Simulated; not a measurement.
## V_Cs in CsGeCl3 (R3m), charge 0

One charge state (0) of a vacancy in CsGeCl3 (R3m), run in a cell of 40 host atoms with 1 Cs taken out.

Method: plane-wave PAW DFT, PBEsol; relaxation and single points of a defect supercell.

## Step 1: Set-up

The cell holds 39 atoms: 8 Ge, 24 Cl and 7 Cs. Cell: a = 10.572 Å, b = 10.572 Å, c = 10.572 Å, α = 89.7°, β = 89.7°, γ = 89.7°. It derives from CsGeCl3 (space group R3m). Nearest the centre at fractional (0.498, 0.498, 0.498): Cl9 at 3.73 Å, Cl8 at 3.73 Å, Cl22 at 3.73 Å, Cl12 at 3.73 Å, Cl23 at 3.73 Å, Cl14 at 3.73 Å, Cl32 at 3.73 Å, Cl19 at 3.73 Å.

As a file:

```xyz
39
Lattice="7.4566 4.3051 6.1350 -7.4566 4.3051 6.1350 0.0000 -8.6102 6.1350" Properties=species:S:1:pos:R:3 pbc="T T T"
Ge    0.0000    0.0000    4.6722
Cl    0.0000   -2.0391    5.9905
Cl   -1.7659    1.0195    5.9905
Cl    1.7659    1.0195    5.9905
Cs    0.0000   -4.3051   12.2275
Ge    0.0000   -4.3051    7.7397
Cl    0.0000   -6.3442    9.0580
Cl   -1.7659   -3.2856    9.0580
Cl    1.7659   -3.2856    9.0580
Cs   -3.7283    2.1525   12.2275
Ge   -3.7283    2.1525    7.7397
Cl   -3.7283    0.1135    9.0580
Cl   -5.4942    3.1721    9.0580
Cl   -1.9624    3.1721    9.0580
Cs   -3.7283   -2.1525   15.2950
Ge   -3.7283   -2.1525   10.8071
Cl   -3.7283   -4.1916   12.1254
Cl   -5.4942   -1.1330   12.1254
Cl   -1.9624   -1.1330   12.1254
Cs    3.7283    2.1525   12.2275
Ge    3.7283    2.1525    7.7397
Cl    3.7283    0.1135    9.0580
Cl    1.9624    3.1721    9.0580
Cl    5.4942    3.1721    9.0580
Cs    3.7283   -2.1525   15.2950
Ge    3.7283   -2.1525   10.8071
Cl    3.7283   -4.1916   12.1254
Cl    1.9624   -1.1330   12.1254
Cl    5.4942   -1.1330   12.1254
Cs    0.0000    4.3051   15.2950
Ge    0.0000    4.3051   10.8071
Cl    0.0000    2.2660   12.1254
Cl   -1.7659    5.3246   12.1254
Cl    1.7659    5.3246   12.1254
Cs    0.0000    0.0000   18.3625
Ge    0.0000    0.0000   13.8746
Cl    0.0000   -2.0391   15.1929
Cl   -1.7659    1.0195   15.1929
Cl    1.7659    1.0195   15.1929
```

Known beforehand: the electronic dielectric constant, (5.05, 5.05, 4.92), and the static one, (20.45, 20.45, 16.14), computed on the host (DFPT, PBEsol).

The cell's shortest repeat is 10.6 Å.

Spin is on, and the cell's moment is fixed at 1 μB.

## Step 2: Geometry, PBEsol

Random displacements of about 0.05 Å break the site symmetry at the start, so that the relaxation can reach a distorted minimum if there is one. Forces are taken at one point at (¼, ¼, ¼). The electron count is odd, so at least one spin is unpaired; this run locks the moment at 1 μB.

Input file q0_M1.relax/input.yaml:

```yaml
crystal:
  lattice:
    - [3.72831768, 2.15254522, 3.06748203]
    - [-3.72831768, 2.15254522, 3.06748203]
    - [0.0, -4.30509043, 3.06748203]
  atoms:
    - { symbol: Cs, position: [0.99539205, 0.99539205, 0.99539205] }
    - { symbol: Ge, position: [0.50771041, 0.50771041, 0.50771041] }
    - { symbol: Cl, position: [0.4930849, 0.4930849, 0.96672776] }
    - { symbol: Cl, position: [0.4930849, 0.96672776, 0.4930849] }
    - { symbol: Cl, position: [0.96672776, 0.4930849, 0.4930849] }
  supercell: [2, 2, 2]
  defects: [{ vacancy: 0 }]
basis:
  ecutwfc: 420
  xc_grid: 2
hamiltonian:
  xc: pbesol
kpoints:
  mp_grid: { grid: [1, 1, 1], shift: [0.25, 0.25, 0.25] }
magnetization:
  spin_polarized: true
  initial_magnetization: 1
  spin_locking: { lock_magnetization: hard }
scf:
  occupations: { method: fixed }
  max_iter: 60
output:
  forces: true
  charged_corrections:
    epsilon: [5.05, 5.05, 4.92]
    static_epsilon: [20.45, 20.45, 16.14]
relax:
  f_tol: 0.02
  max_steps: 80
  random_displacement: { amplitude: 0.05, seed: 3121 }
checkpoint:
  write: "../q0_M1.relax.run"
  compress: false
  write_wavefunctions: true
  write_every: 100000
```

Started as:

```
$ dft run input.yaml --threads 4 --pin off --max-ram 6594MiB --backend cpu --events-out ev --progress --plain --runs-dir out
```

Numbers of over 12 decimals in the logs are rounded to 6 here.

Output:

```text
[... repeated set-up lines and file paths are left out, and long positions are rounded to six places ...]
Engine: dft, aarch64-unknown-linux-gnu
Pseudopotentials: kind: paw
Pseudopotential: Ge, paw, valence charge 14, recommended cutoff 420 eV (normal), Ge.paw
Pseudopotential: Cl, paw, valence charge 7, recommended cutoff 420 eV (normal), Cl.paw
Pseudopotential: Cs, paw, valence charge 9, recommended cutoff 420 eV (normal), Cs.paw
Functional definition: PBEsol
  exchange = pbesol_x
  correlation = pbesol_c
Crystal: 39 atoms, lattice volume = 1181.649 Å³
Basis set: ecut = 420 eV, 23073 PW (Γ), exchange–correlation on 144×144×144 points (8 copies of the dense FFT grid, shifted against one another)
Bands: 211, of which v1, the nominal top of the filled ones, is band 172 counted from 1 (171 counted from 0)
Symmetry: 1 space group operations
k-points: 1
Non-local potential: Ge, projectors of the file, l = 0: 2, l = 1: 2, l = 2: 3, l = 3: 1
Non-local potential: Cl, projectors of the file, l = 0: 2, l = 1: 2, l = 2: 2
Non-local potential: Cs, projectors of the file, l = 0: 3, l = 1: 2, l = 2: 2, l = 3: 2
PAW form: soft (Blöchl's): semilocal exchange-correlation on the pseudo side does not see the compensation charge
PAW frozen core: Ge, regenerated for the run's functional, and the local potential with it (the file was generated under x = pbe(κ = 0.804, μ = 0.219515), c = pbe(β = 0.066725))
PAW frozen core: Cl, regenerated for the run's functional, and the local potential with it (the file was generated under x = pbe(κ = 0.804, μ = 0.219515), c = pbe(β = 0.066725))
PAW frozen core: Cs, regenerated for the run's functional, and the local potential with it (the file was generated under x = pbe(κ = 0.804, μ = 0.219515), c = pbe(β = 0.066725))
PAW one-centre angular grid: Ge, 590 points (default); XC on 64 Gauss nodes
PAW one-centre angular grid: Cl, 110 points (default); XC on 64 Gauss nodes
PAW one-centre angular grid: Cs, 194 points (default); XC on 64 Gauss nodes
Initial density: superposition of atomic densities (chi_scale 0.1, normalization cell, long waves kept (reshape's long-wave potential 0.24 eV rms))
Starting moments: Σ|m| = 1 μB on 39 of 39 sites
Initial wavefunctions: pseudopotential atomic-orbital guess
Functional: x = pbesol(κ = 0.804, μ = 0.123457), c = pbesol(β = 0.046)
SCF iter   1: F=—  HF=-98650.412210 eV  |F-HF|=—  |Δ(HF+E_count)|=         —  Δρ=1.83e-2 (↑1.72e-2 ↓1.83e-2)  dr2=3.01e1  dr2_m=2.23e-2  M=1.000 μB ∫|m|=1.031 μB  β_m=0.30  ethr=3.10e-3  ⟨swp⟩=5.0  Hψ=1324  notcnv=0  defer=74
preconditioner: auto → Resta (q_TF=auto, 2.220 Å⁻¹)  ε∞=3.6  [insulator: Δε(μ)=0.372 eV  Ē_g=10.598 eV  n_scr=214 (ndim 8)  ℏωp=17.0 eV  f_vac=0.040  ε∞_Penn≈3.6]
spin=Collinear: Resta preconditioning applied to the charge; magnetization (m = ρ↑ − ρ↓) channel mixes plain (no charge-response kernel on spin).
SCF iter   2: F=—  HF=-98643.648575 eV  |F-HF|=—  |Δ(HF+E_count)|=    6.76e0  Δρ=1.10e-2 (↑1.02e-2 ↓1.10e-2)  dr2=1.23e1  dr2_m=1.20e-2  M=1.000 μB ∫|m|=1.038 μB  β_m=0.52  ethr=3.10e-3  ⟨swp⟩=3.0  Hψ=817  notcnv=0  defer=65
SCF iter   3: F=—  HF=-98638.628371 eV  |F-HF|=—  |Δ(HF+E_count)|=    5.02e0  Δρ=2.88e-3 (↑2.69e-3 ↓2.88e-3)  dr2=1.22e0  dr2_m=8.21e-4  M=1.000 μB ∫|m|=1.052 μB  β_m=0.68  ethr=3.10e-3  ⟨swp⟩=2.0  Hψ=634  notcnv=0  defer=71
SCF iter   4: F=—  HF=-98638.083251 eV  |F-HF|=—  |Δ(HF+E_count)|=   5.45e-1  Δρ=1.18e-3 (↑1.13e-3 ↓1.18e-3)  dr2=1.04e-1  dr2_m=1.03e-4  M=1.000 μB ∫|m|=1.058 μB  β_m=0.73  ethr=3.54e-4  ⟨swp⟩=2.0  Hψ=719  notcnv=0  defer=74
SCF iter   5: F=—  HF=-98638.068973 eV  |F-HF|=—  |Δ(HF+E_count)|=   1.43e-2  Δρ=4.24e-4 (↑4.13e-4 ↓4.24e-4)  dr2=1.21e-2  dr2_m=5.50e-5  M=1.000 μB ∫|m|=1.057 μB  β_m=0.77  ethr=3.03e-5  ⟨swp⟩=3.0  Hψ=709  notcnv=0  defer=75
SCF iter   6: F=—  HF=-98638.072249 eV  |F-HF|=—  |Δ(HF+E_count)|=   3.28e-3  Δρ=1.38e-4 (↑1.33e-4 ↓1.38e-4)  dr2=1.43e-3  dr2_m=6.02e-6  M=1.000 μB ∫|m|=1.057 μB  β_m=0.74  ethr=3.51e-6  ⟨swp⟩=2.0  Hψ=706  notcnv=0  defer=75
SCF iter   7: F=—  HF=-98638.073546 eV  |F-HF|=—  |Δ(HF+E_count)|=   1.30e-3  Δρ=4.79e-5 (↑4.79e-5 ↓4.78e-5)  dr2=2.64e-4  dr2_m=9.42e-8  M=1.000 μB ∫|m|=1.056 μB  β_m=0.82  ethr=4.17e-7  ⟨swp⟩=2.0  Hψ=765  notcnv=0  defer=75
SCF iter   8: F=—  HF=-98638.073900 eV  |F-HF|=—  |Δ(HF+E_count)|=   3.54e-4  Δρ=2.39e-5 (↑2.34e-5 ↓2.39e-5)  dr2=6.19e-5  dr2_m=7.21e-8  M=1.000 μB ∫|m|=1.056 μB  β_m=0.80  ethr=7.71e-8  ⟨swp⟩=2.0  Hψ=702  notcnv=0  defer=75
SCF iter   9: F=—  HF=-98638.073922 eV  |F-HF|=—  |Δ(HF+E_count)|=   2.21e-5  Δρ=1.06e-5 (↑9.99e-6 ↓1.06e-5)  dr2=1.76e-5  dr2_m=4.06e-8  M=1.000 μB ∫|m|=1.056 μB  β_m=0.85  ethr=1.80e-8  ⟨swp⟩=2.0  Hψ=702  notcnv=0  defer=75
SCF iter  10: F=-98638.073919 eV  HF=-98638.073920 eV  |F-HF|=1.80e-6  |Δ(HF+E_count)|=   1.45e-6  Δρ=4.25e-6 (↑3.96e-6 ↓4.25e-6)  dr2=1.72e-6  dr2_m=3.93e-9  M=1.000 μB ∫|m|=1.056 μB  ethr=2.92e-9  ⟨swp⟩=3.0  Hψ=1116  notcnv=0
SCF 1 converged in 10 iterations: F = -98638.073919 eV  dr2 = 1.72e-6
  greatest PAW one-centre occupation: 0.999 electrons in one spin orbital (limit 2), on the Ge atom at site 20 (counted from 0), in its partial waves of l = 2
relax step   1: F+E_penalty+E_count = -98638.07391852 eV  Δ(F+E_penalty+E_count) = +0.000e0 eV  max|allowed force component| = 5.247e-1 eV/Å  Δτ_max = 0.0000 Å  (10 SCF iters, dr2 threshold 1.00e-5 eV, accepted)
[... the SCF cycles and remarks between the steps are left out from here to the last step ...]
relax step   2: F+E_penalty+E_count = -98638.25416856 eV  Δ(F+E_penalty+E_count) = -1.803e-1 eV  max|allowed force component| = 2.194e-1 eV/Å  Δτ_max = 0.1004 Å  (6 SCF iters, dr2 threshold 1.72e-5 eV, accepted)
relax step   3: F+E_penalty+E_count = -98638.31572400 eV  Δ(F+E_penalty+E_count) = -6.156e-2 eV  max|allowed force component| = 1.587e-1 eV/Å  Δτ_max = 0.0858 Å  (7 SCF iters, dr2 threshold 3.01e-6 eV, accepted)
relax step   4: F+E_penalty+E_count = -98638.32786225 eV  Δ(F+E_penalty+E_count) = -1.214e-2 eV  max|allowed force component| = 5.756e-3 eV/Å  Δτ_max = 0.0378 Å  (6 SCF iters, dr2 threshold 4.40e-6 eV, accepted)
iter 1 solved again at ethr=2.42e-10 eV; its pass at ethr=3.10e-3 eV (dr2=8.30e-7 eV) is discarded
SCF iter   1: F=—  HF=-98638.327862 eV  |F-HF|=—  |Δ(HF+E_count)|=         —  Δρ=3.92e-6 (↑3.82e-6 ↓3.92e-6)  dr2=8.30e-7  dr2_m=2.41e-9  M=1.000 μB ∫|m|=1.056 μB  β_m=0.30  ethr=2.42e-10  ⟨swp⟩=1.0  Hψ=1066  notcnv=0  defer=63
SCF iter   2: F=—  HF=-98638.327862 eV  |F-HF|=—  |Δ(HF+E_count)|=   2.62e-7  Δρ=2.98e-6 (↑2.92e-6 ↓2.98e-6)  dr2=5.48e-7  dr2_m=1.20e-9  M=1.000 μB ∫|m|=1.056 μB  β_m=0.65  ethr=2.42e-10  ⟨swp⟩=1.0  Hψ=359  notcnv=0  defer=63
SCF iter   3: F=-98638.327862 eV  HF=-98638.327862 eV  |F-HF|=1.60e-8  |Δ(HF+E_count)|=   5.23e-7  Δρ=7.76e-7 (↑7.72e-7 ↓7.76e-7)  dr2=5.35e-8  dr2_m=7.72e-11  M=1.000 μB ∫|m|=1.056 μB  ethr=2.92e-11  ⟨swp⟩=3.0  Hψ=1329  notcnv=0
SCF 5 converged in 3 iterations: F = -98638.327862 eV  dr2 = 5.35e-8
relax step   5: F+E_penalty+E_count = -98638.32786241 eV  Δ(F+E_penalty+E_count) = -1.581e-7 eV  max|allowed force component| = 5.747e-3 eV/Å  Δτ_max = 0.0000 Å  (3 SCF iters, accepted)
NSCF: frozen V_eff on 1 k-points
the band table was solved once a step of the walk had ended and its energy, with any forces and stress, was formed, with the checks that follow a solve (2074 applications of the Hamiltonian). They found nothing against the state; [...]
SCF converged after 3 iterations
Magnetization: 1.0000 μB (172.0000 up, 171.0000 down)
Absolute magnetization: 1.0236 μB (∫|ρ↑−ρ↓|, with the PAW one-centre terms)
Spin contamination: 0.0005 ħ² per cell (⟨S²⟩ above its minimum at these occupations)
Per-site moments (μB) at R_I (Å): [(0.049404, 0.982544), (0.022893, 0.982710), (0.022872, 0.982752), [... 36 left out ...]
Free energy (F): -98638.327862 eV
Harris-Foulkes:  -98638.327862 eV  (|F-HF|=1.60e-8)
Internal energy: -98638.327862 eV  (E = F + TS)
E sigma→0 (E₀):  -98638.327862 eV
Fermi energy:    3.481443 (↑ 3.481443, ↓ 3.041215) eV
--- Per-component energies (eV) ---
  E_band       = -2528.933622
  E_kinetic    = 5723.056292
  E_local      = -32984.320622  (includes V_loc(G=0)·N_el)
  E_nonlocal   = 4235.155605
  E_hartree    = 13653.605394
  E_xc         = -4346.845546
  E_vxc        = -4304.755615  (∫ρ·V_xc dr)
  E_paw        = -66072.470990  (= ΣΔE_a)
  E_vpaw       = -2505.305320  (= ΣTr[D̂ρ^β])
  E_aug_tail   = 0.004840  (compensation charges beyond the density's cutoff)
  E_ewald      = -18856.747816
  E_core_change = 10.234981  (= ΣΔE_core)
  E_smearing   = -0.000000  (= −TS)
  E_closure    = -0.000000  (closes the sum)
  Σ components = -98638.327862   (vs F -98638.327862, Δ=0.00e0)
--- Forces (eV/Å), atoms counted from 1 ---
  atom   1  Ge    -0.00048646    -0.00063807     0.00288042
  atom   2  Cl     0.00121279    -0.00162361    -0.00158340
  atom   3  Cl    -0.00077977     0.00109511    -0.00196621
  atom   4  Cl     0.00173822     0.00071805    -0.00023057
  atom   5  Cs     0.00164071    -0.00151170    -0.00007809
  atom   6  Ge     0.00104086     0.00370494     0.00272506
  atom   7  Cl    -0.00019105    -0.00470093     0.00014871
  atom   8  Cl     0.00067309     0.00003780    -0.00226343
  atom   9  Cl     0.00078840     0.00105246    -0.00278134
  atom  10  Cs    -0.00115439     0.00072618     0.00320554
  atom  11  Ge     0.00378118    -0.00223406     0.00212932
  atom  12  Cl    -0.00001021    -0.00105138    -0.00269193
  atom  13  Cl    -0.00566514     0.00195611    -0.00070331
  atom  14  Cl     0.00150854     0.00097906    -0.00171706
  atom  15  Cs    -0.00011218    -0.00043945     0.00405562
  atom  16  Ge    -0.00054091    -0.00067802     0.00059642
  atom  17  Cl     0.00071621    -0.00300805    -0.00157769
  atom  18  Cl    -0.00326698     0.00252159    -0.00009722
  atom  19  Cl     0.00213324    -0.00019116    -0.00128155
  atom  20  Cs    -0.00051543     0.00093664    -0.00394490
  atom  21  Ge    -0.00326064     0.00006081     0.00113868
  atom  22  Cl    -0.00087654    -0.00059372    -0.00055944
  atom  23  Cl    -0.00102741    -0.00091222    -0.00218413
  atom  24  Cl     0.00239846     0.00215774     0.00208855
  atom  25  Cs     0.00091097    -0.00075141     0.00042507
  atom  26  Ge     0.00128011    -0.00144637     0.00149471
  atom  27  Cl     0.00156563    -0.00305596     0.00118434
  atom  28  Cl    -0.00202104     0.00247289     0.00215871
  atom  29  Cl     0.00328461     0.00080901     0.00168830
  atom  30  Cs    -0.00037507     0.00144058     0.00071466
  atom  31  Ge    -0.00032581    -0.00057773     0.00104743
  atom  32  Cl     0.00026020    -0.00274994     0.00300391
  atom  33  Cl    -0.00574709     0.00450780     0.00322193
  atom  34  Cl     0.00268989     0.00219205     0.00025040
  atom  35  Cs     0.00027724    -0.00058531     0.00286392
  atom  36  Ge    -0.00204024     0.00047533    -0.00197146
  atom  37  Cl     0.00101687    -0.00426181    -0.00377110
  atom  38  Cl    -0.00235530     0.00207798    -0.00349497
  atom  39  Cl     0.00184081     0.00107485    -0.00415211
  max |Σ_I F_I| component: 2.82e-5 eV/Å
--- Band table (eV) ---
  k-point 0 ↑: bands = ["-20.8023", "-20.8023", "-20.7760", "-20.7760", [... 203 left out ...] "9.6781", "9.6945", "9.8033", "9.8043"]
  k-point 0 ↓: bands = ["-20.7873", "-20.7872", "-20.7615", "-20.7614", [... 203 left out ...] "9.6866", "9.6996", "9.8137", "9.8143"]
--- Relaxed structure (5 steps of the walk, 5 accepted, 0 SCFs on fresh bases) ---
  F+E_penalty+E_count = -98638.32786241 eV   max|allowed force component| = 5.747e-3 eV/Å
  atoms:
    - { symbol: Ge, position: [0.257527, 0.257834, 0.257897] }
    - { symbol: Cl, position: [0.240783, 0.241248, 0.482162] }
    - { symbol: Cl, position: [0.240716, 0.482104, 0.241302] }
    - { symbol: Cl, position: [0.481748, 0.241182, 0.241128] }
    - { symbol: Cs, position: [0.498657, 0.499151, 0.999050] }
    - { symbol: Ge, position: [0.258182, 0.258689, 0.756009] }
    - { symbol: Cl, position: [0.241527, 0.242020, 0.982398] }
    - { symbol: Cl, position: [0.242361, 0.483187, 0.753582] }
    - { symbol: Cl, position: [0.482580, 0.242673, 0.753470] }
    - { symbol: Cs, position: [0.498490, 0.998573, 0.498765] }
    - { symbol: Ge, position: [0.258326, 0.755893, 0.258695] }
    - { symbol: Cl, position: [0.242551, 0.753454, 0.483201] }
    - { symbol: Cl, position: [0.241972, 0.982304, 0.242140] }
    - { symbol: Cl, position: [0.482737, 0.753081, 0.242690] }
    - { symbol: Cs, position: [0.496079, 0.997374, 0.997368] }
    - { symbol: Ge, position: [0.258830, 0.755760, 0.755782] }
    - { symbol: Cl, position: [0.242905, 0.746372, 0.983006] }
    - { symbol: Cl, position: [0.242753, 0.982924, 0.746295] }
    - { symbol: Cl, position: [0.483471, 0.754234, 0.754099] }
    - { symbol: Cs, position: [0.999259, 0.499114, 0.499524] }
    - { symbol: Ge, position: [0.755677, 0.258256, 0.258617] }
    - { symbol: Cl, position: [0.753063, 0.242293, 0.482974] }
    - { symbol: Cl, position: [0.753440, 0.482646, 0.242600] }
    - { symbol: Cl, position: [0.982005, 0.241271, 0.241809] }
    - { symbol: Cs, position: [0.997205, 0.496644, 0.997591] }
    - { symbol: Ge, position: [0.755159, 0.258957, 0.755588] }
    - { symbol: Cl, position: [0.745585, 0.242927, 0.982731] }
    - { symbol: Cl, position: [0.753421, 0.483514, 0.754002] }
    - { symbol: Cl, position: [0.982353, 0.243142, 0.746073] }
    - { symbol: Cs, position: [0.997171, 0.997324, 0.496783] }
    - { symbol: Ge, position: [0.755384, 0.755263, 0.259061] }
    - { symbol: Cl, position: [0.753543, 0.753463, 0.483608] }
    - { symbol: Cl, position: [0.745590, 0.982328, 0.243211] }
    - { symbol: Cl, position: [0.982580, 0.746081, 0.243274] }
    - { symbol: Cs, position: [0.995422, 0.995807, 0.995805] }
    - { symbol: Ge, position: [0.755186, 0.755260, 0.755374] }
    - { symbol: Cl, position: [0.746827, 0.747009, 0.983147] }
    - { symbol: Cl, position: [0.746789, 0.983038, 0.746895] }
    - { symbol: Cl, position: [0.983039, 0.746882, 0.747036] }
```

It took 79 s on 4 threads of Arm Neoverse V2, shared host; peak memory 2.7 GiB; 5.2 min of CPU time.

Step by step:

```
step  energy less that of the first step (eV)  largest force component (eV/Å)
   1                                   0.0000                          0.5247
   2                                  -0.1803                          0.2194
   3                                  -0.2418                          0.1587
   4                                  -0.2539                          0.0058
   5                                  -0.2539                          0.0057
```

The atoms that moved most (Å, from the sites as typed, ahead of the random displacement, the mean shift of all atoms taken out):

```
atom      dx      dy      dz  length
Cl19  -0.055  -0.029   0.089   0.108
Cl28   0.052  -0.032   0.083   0.103
Cl32   0.002   0.060   0.081   0.101
 Cl3  -0.032   0.017  -0.081   0.089
 Cl4   0.030   0.019  -0.082   0.089
 Cl2  -0.002  -0.035  -0.081   0.088
Cl23   0.058   0.063   0.008   0.086
Cl22   0.082   0.015   0.006   0.084
```

Final coordinates:

```xyz
39
Lattice="7.4566 4.3051 6.1350 -7.4566 4.3051 6.1350 0.0000 -8.6102 6.1350" Properties=species:S:1:pos:R:3 pbc="T T T"
Ge   -0.0023   -0.0019    4.7439
Cl   -0.0035   -2.0763    5.9153
Cl   -1.7999    1.0341    5.9149
Cl    1.7938    1.0361    5.9145
Cs   -0.0037   -4.3063   12.2507
Ge   -0.0038   -4.2842    7.8091
Cl   -0.0037   -6.3769    8.9935
Cl   -1.7958   -3.3649    9.0744
Cl    1.7889   -3.3652    9.0719
Cs   -3.7289    2.1505   12.2443
Ge   -3.7102    2.1389    7.8093
Cl   -3.8096    0.1274    9.0749
Cl   -5.5204    3.1857    8.9964
Cl   -2.0159    3.2307    9.0706
Cs   -3.7380   -2.1581   15.2811
Ge   -3.7054   -2.1395   10.8612
Cl   -3.7542   -4.2049   12.0999
Cl   -5.5192   -1.1491   12.0980
Cl   -2.0190   -1.1645   12.2196
Cs    3.7294    2.1496   12.2570
Ge    3.7091    2.1383    7.8070
Cl    3.8086    0.1266    9.0695
Cl    2.0192    3.2326    9.0717
Cl    5.5234    3.1843    8.9882
Cs    3.7325   -2.1583   15.2849
Ge    3.7000   -2.1399   10.8571
Cl    3.7481   -4.2059   12.0935
Cl    2.0126   -1.1670   12.2143
Cl    5.5120   -1.1480   12.0955
Cs   -0.0011    4.3091   15.2839
Ge    0.0009    4.2729   10.8571
Cl    0.0006    2.3238   12.2123
Cl   -1.7653    5.3448   12.0928
Cl    1.7635    5.3474   12.0978
Cs   -0.0029   -0.0016   18.3253
Ge   -0.0006   -0.0013   13.9007
Cl   -0.0014   -2.0340   15.1962
Cl   -1.7616    1.0162   15.1946
Cl    1.7609    1.0153   15.1960
```

The largest force component ends at 0.0057 eV/Å, within the tolerance of 0.02 eV/Å. The energy fell by 0.25 eV, counted from the randomly displaced start.

The atoms nearest to the centre after the run:

```
atom  distance (Å)
Cl14         3.809
Cl22         3.812
 Cl9         3.812
Cl23         3.812
Cl12         3.813
 Cl8         3.815
Cl32         3.836
Cl28         3.839
Cl19         3.846
 Cl4         3.850
 Cl2         3.852
 Cl3         3.852
```

(Continued in part 2 of 2.)

[Logs are printed without paths, hosts, clocks, repeated set-up lines and the standing remarks that a program may print on its own settings, such as how far it seeks lower states.]

[Hosts, paths, dates, database ids (printed as entryN), source tags and the programs' standing remarks are cut or masked in the printed files.]

[A defect's name tells the site on which it was built; relaxed atoms can leave that site.]

[For some hosts the program warned that the k-mesh of the response run may be too coarse for force constants and the static dielectric constant; such warnings are not shown here.]
